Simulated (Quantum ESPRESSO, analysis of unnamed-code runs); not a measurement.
Computed results, one entry a study.

### In2O3 (R-3c), nudged elastic band: V_O hop (2.8 Å) (q = +2) (Quantum ESPRESSO)

The cell holds 79 atoms: 32 In and 47 O. Its edges and angles: a = 11.552 Å, b = 11.552 Å, c = 11.552 Å, α = 56.8°, β = 56.8°, γ = 56.8°. It derives from In2O3 (space group R-3c). Nearest the centre at fractional (0.375, 0.449, 0.801): O37 at 1.31 Å, In11 at 1.88 Å, In12 at 1.89 Å, O6 at 2.35 Å, O38 at 2.57 Å, O19 at 2.60 Å, In73 at 2.62 Å, In33 at 2.86 Å. The cell carries charge +2.

| Item | Value |
| --- | --- |
| method | Quantum ESPRESSO plane-wave DFT, PBEsol, GBRV 1.5 PBEsol potentials; relaxation of all atoms of a defect supercell at fixed charge in a uniform background (and 1 further level or step) |
| program | Quantum ESPRESSO 7.5 |
| settings of one run | cutoff 489.805 eV, 352 bands, potential files O: o_pbesol_v1.2.uspp.F.UPF, In: in_pbesol_v1.4.uspp.F.UPF, valence O: 6.0, In: 13.0 e, potential kinds O: us, In: us, k points zone centre |
| cost | 3 runs, 1.9 h in all on 4 MPI ranks of Arm Neoverse V1, shared host (the runs of this entry) |
| notes | The cell carries charge +2 in a uniform background. Keep in mind: sampling at the zone centre alone can move energies of charged and open-shell states by tenths of an eV or more in cells of this size; spin–orbit coupling, which can matter with heavy atoms, is left out. The cutoff of 36 Ry is under the 40 Ry advised for these potentials. |
| barrier forward | 0.58 eV |
| barrier backward | 0.58 eV |
| end less start | 0.00 eV |
| hop length | 2.61 Å |
| band iterations, as the log counts them | 10 |

The top of the band lies 0.58 eV above the start and 0.58 eV above the end, which are alike in energy and neighbours. With an assumed prefactor of 1e13 per second it gives one hop a second along this one path at about 230 K; whether such hops link up through the crystal wasn't checked.

[Hosts, paths, dates, database ids (printed as entryN), source tags and the programs' standing remarks are cut or masked in the printed files.]
